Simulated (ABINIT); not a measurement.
Planning a run of ABINIT 10.8.3 on CsNbN2 (Fd-3m). The input:

```
acell 3*1.0 Angstrom
rprim 
  -0.000000000000 4.481159291200 4.481159291200
  4.481159291200 -0.000000000000 4.481159291200
  4.481159291200 4.481159291200 -0.000000000000
ntypat 3
znucl 55 41 7
natom 8
typat 1 1 2 2 3 3 3 3
xred 
  0.250000000000 0.250000000000 0.250000000000
  0.000000000000 -0.000000000000 0.000000000000
  0.750000000000 0.750000000000 0.750000000000
  0.500000000000 0.500000000000 0.500000000000
  0.625000000000 0.625000000000 0.625000000000
  0.125000000000 0.625000000000 0.625000000000
  0.625000000000 0.125000000000 0.625000000000
  0.625000000000 0.625000000000 0.125000000000
pp_dirpath "pseudos"
pseudos "Cs.upf, Nb.upf, N.upf"
ecut 37
ngkpt 2 2 2
nshiftk 1
shiftk 0 0 0
kptopt 1
chksymbreak 0
iscf -2
irdden 1
istwfk *1
nband 275
nbdbuf 24
tolwfr 1e-09
nstep 60
prtvol 0
indata_prefix "in"
outdata_prefix "out"
tmpdata_prefix "tmp"
```

```sh
OMP_NUM_THREADS=1 mpirun -n 3 abinit run.abi > log
```

Question: Estimate wall time and host memory on 3 MPI ranks of Arm Neoverse V1, shared host.

It took 4.4 min; on shared hardware allow 2.2 min to 8.8 min. Peak host memory was 0.52 GiB.

[Paths, hosts, dates, memory and timing lines, banners, echoed tables and standing remarks are left out of the program output.]

[Logs are printed without paths, hosts, clocks, repeated set-up lines and the standing remarks that a program may print on its own settings, such as how far it seeks lower states.]

[Runs of the session that timed out or met a known fault of the program may be left out.]

[Hosts, paths, dates, database ids (printed as entryN), source tags and the programs' standing remarks are cut or masked in the printed files.]

[G0W0 gaps are taken among the corrected bands and points alone; a level outside them can change the order at an edge.]

[Where the unnamed code stands beside ABINIT at settings called matched, ABINIT's density can come from a denser mesh and the files from another edition; pairs whose starting gaps differed by over 0.03 eV were left out, so agreement reads better than it is.]
